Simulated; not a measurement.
# YCo5: parallel and opposed starts, part 2 of 2

A self-consistent run ends on one state, which hangs on the start. Several orders of YCo5 are therefore started and their energies compared.

Plane-wave spin-polarised DFT; first run at PBEsol; each input names its own settings.

So far, largest site moment (μB): step 2 (order 1, typed as ferro +++++) 1.57; step 3 (order 2, typed as ferri +++−−) 1.57; step 5 (start 4: antiferro q=(1/2,1/2,1/2) +−+−+−+−−+) 1.15.

**6. Start 5: antiferro q=(0,0,1/2) +−+−+−+−+−**

Level of this step: PBEsol; plane-wave spin-polarised DFT, collinear, default PAW files, self-consistent single point.

The density is converged from the given moments; the state reached depends on that start.

This order needs a doubled cell of 12 atoms.

This run holds the same structure in another cell (a 9.884 → 4.942 Å, c 6.343 → 7.952 Å, α 67.1 → 90.0°, β 38.8 → 90.0°, γ 60.0 → 120.0°).

input.yaml

```yaml
crystal:
  lattice:
    - [4.942, 0.0, 0.0]
    - [-2.471, 4.2798975455, 0.0]
    - [0.0, 0.0, 7.952]
  atoms:
    - { symbol: "Y", position: [0.0, 0.0, 0.0] }
    - { symbol: "Y", position: [0.0, 0.0, 0.5] }
    - { symbol: Co, position: [0.3333333333, 0.6666666667, 0.0], spin: 2.0 }
    - { symbol: Co, position: [0.3333333333, 0.6666666667, 0.5], spin: -2.0 }
    - { symbol: Co, position: [0.6666666667, 0.3333333333, 0.0], spin: 2.0 }
    - { symbol: Co, position: [0.6666666667, 0.3333333333, 0.5], spin: -2.0 }
    - { symbol: Co, position: [0.5, 0.0, 0.25], spin: 2.0 }
    - { symbol: Co, position: [0.5, 0.0, 0.75], spin: -2.0 }
    - { symbol: Co, position: [0.5, 0.5, 0.25], spin: 2.0 }
    - { symbol: Co, position: [0.5, 0.5, 0.75], spin: -2.0 }
    - { symbol: Co, position: [0.0, 0.5, 0.25], spin: 2.0 }
    - { symbol: Co, position: [0.0, 0.5, 0.75], spin: -2.0 }
magnetization:
  spin_polarized: true
kpoints:
  mp_grid: { grid: [10, 10, 5] }
hamiltonian:
  xc: pbesol
scf:
  occupations: { method: fermi_dirac, width: 0.1 }
  lower_state_search: "off"
checkpoint:
  write: ground.run
  compress: false
  write_wavefunctions: false
  write_every: 100000
```

Run with:

```
$ dft run input.yaml --threads 4 --pin off --max-ram 15360MiB --backend cpu --events-out ev --progress --plain --runs-dir out
```

Numbers of over 12 decimals in the logs are rounded to 6 here.

What it wrote:

```text
[...]
Crystal: 12 atoms, lattice volume = 168.195 Å³
Basis set: ecut = 420 eV, 3297 PW (Γ)
Bands: 128, of which v1, the nominal top of the filled ones, is band 96 counted from 1 (95 counted from 0)
Symmetry: 12 space group operations
[...]
k-points: 42 of 500 (time reversal used)
[...]
Starting moments: Σ|m| = 20 μB on 10 of 12 sites
[...]
Free energy (F): -58520.264956 eV
[...]
Internal energy: -58519.498740 eV  (E = F + TS)
E sigma→0 (E₀):  -58519.881848 eV
Entropy (-TS):   -0.766216 eV (-63.851 meV/atom)
Fermi energy:    15.335288 eV
[...]
[key lines of the parts left out:]
SCF converged after 22 iterations
Magnetization: 0.0000 μB (96.0000 up, 96.0000 down)
```

Elapsed: 37 s, on 4 threads of Arm Neoverse V2, shared host; peak memory 1.4 GiB.

The run ends antiferromagnetic, with moments up to 1.28 μB, 74.5 meV an atom above the first run in free energy.

**7. Start 6: antiferro q=(0,0,1/2) +−+−+−+−−+**

The cell is doubled to 12 atoms to hold this order.

Changes to input.yaml since step 6:

```diff
@@ -16,4 +16,4 @@
     - { symbol: Co, position: [0.5, 0.5, 0.75], spin: -2.0 }
-    - { symbol: Co, position: [0.0, 0.5, 0.25], spin: 2.0 }
-    - { symbol: Co, position: [0.0, 0.5, 0.75], spin: -2.0 }
+    - { symbol: Co, position: [0.0, 0.5, 0.25], spin: -2.0 }
+    - { symbol: Co, position: [0.0, 0.5, 0.75], spin: 2.0 }
 magnetization:
```

What it wrote:

```text
Engine: dft, aarch64-unknown-linux-gnu
Pseudopotentials: kind: paw
Pseudopotential: Y, paw, valence charge 11, recommended cutoff 420 eV (normal), Y.paw
Pseudopotential: Co, paw, valence charge 17, recommended cutoff 420 eV (normal), Co.paw
Functional definition: PBEsol
  exchange = pbesol_x
  correlation = pbesol_c
Crystal: 12 atoms, lattice volume = 168.195 Å³
Basis set: ecut = 420 eV, 3297 PW (Γ)
Bands: 128, of which v1, the nominal top of the filled ones, is band 96 counted from 1 (95 counted from 0)
Symmetry: 4 space group operations
[...]
SCF iter  67: F=—  HF=-58520.264956 eV  |F-HF|=—  |Δ(HF+E_count)|=   7.90e-4  Δρ=5.94e-4 (↑5.94e-4 ↓5.94e-4)  dr2=1.10e-3  dr2_m=2.88e-4  M=0.000 μB ∫|m|=13.167 μB  ethr=5.21e-7  ⟨swp⟩=4.0  Hψ=52996  notcnv=0
SCF iter  68: F=—  HF=-58520.264955 eV  |F-HF|=—  |Δ(HF+E_count)|=   1.60e-6  Δρ=1.02e-4 (↑1.02e-4 ↓1.02e-4)  dr2=1.48e-5  dr2_m=1.07e-5  M=0.000 μB ∫|m|=13.158 μB  ethr=5.21e-7  ⟨swp⟩=3.0  Hψ=36586  notcnv=0
SCF iter  69: F=—  HF=-58520.264957 eV  |F-HF|=—  |Δ(HF+E_count)|=   1.78e-6  Δρ=1.32e-5 (↑1.32e-5 ↓1.32e-5)  dr2=2.02e-7  dr2_m=1.33e-7  M=0.000 μB ∫|m|=13.154 μB  ethr=7.70e-9  ⟨swp⟩=2.0  Hψ=29156  notcnv=0
```

Run time: 12 min. Hardware: 4 threads; peak memory 6.2 GiB.

Residual by cycle:

cycle, log10 residual and a bar from the least value:
```
        1        1.2 ##############################
        7       -1.0 ######################
       13       -2.0 ##################
       20       -0.8 ######################
       26       -1.3 #####################
       32       -1.0 ######################
       38       -1.5 ####################
       44       -1.0 ######################
       50       -1.2 #####################
       57       -1.2 #####################
       63       -0.7 #######################
       69       -6.7
```

The run was cut off at its time limit.

After 69 cycles the residual stands at 2.0e-7.

**8. The states side by side**

Lowest of the starts tried; no proof of the ground state; «order kept» is no where a typed moment turned over or fell under 0.15 μB. Ranking, by row:

```tsv
typed order	final state	order kept	energy over the lowest (meV an atom)	energy (meV a magnetic atom)	largest moment (μB)	net moment (μB a cell)	atoms
ferri +++--	ferromagnetic	no	0	0	1.572	7.136	6
ferro +++++	ferromagnetic	yes	0	0	1.572	7.136	6
antiferro q=(0,0,1/2) +-+-+-+-+-	antiferromagnetic	yes	74.55	89.46	1.285	0	12
antiferro q=(1/2,1/2,1/2) +-+-+-+--+	antiferromagnetic	yes	96.39	115.7	1.149	0	12
```

**9. Outcome**

```json
{
 "lowest state found": "ferromagnetic (typed ferri +++−−)",
 "largest site moment in that state": "1.57 μB",
 "net moment a cell in that state": "7.14 μB",
 "next state": "antiferromagnetic, 89.5 meV a magnetic atom higher"
}
```

Of the runs that finished, the ferromagnetic state from the start «ferri +++−−» lies lowest, with moments up to 1.57 μB, 89 meV a magnetic atom below the next, an antiferromagnetic state. 1 of 4 starts lost or turned typed moments, so their energies belong to the state reached, not the one typed. Not in the ranking, since the run did not finish: «antiferro q=(0,1/2,0) +−+−+−−+−+» and «antiferro q=(0,0,1/2) +−+−+−+−−+».

Caveats: Only free energies at a smearing of 0.1 eV are compared; with states at the Fermi level the differences shift at zero width. Only 3 distinct collinear end states were compared; further patterns, canted and longer-period orders are not in the ranking. The cell is a database entry; whether it is the phase that this substance takes at low temperature was not checked, so the results belong to this structure alone. The program's own search for lower states was off in the run that this rests on.

[Logs and program files are shortened in this print: banners, set-up blocks, solver, clock and traceback lines can be left out without a mark of their own.]

[Logs are printed without paths, hosts, clocks, repeated set-up lines and the standing remarks that a program may print on its own settings, such as how far it seeks lower states.]

[Hosts, paths, dates, database ids (printed as entryN), source tags and the programs' standing remarks are cut or masked in the printed files.]

[Where a cell is said to come from a database of computed structures, the database is the Materials Project.]
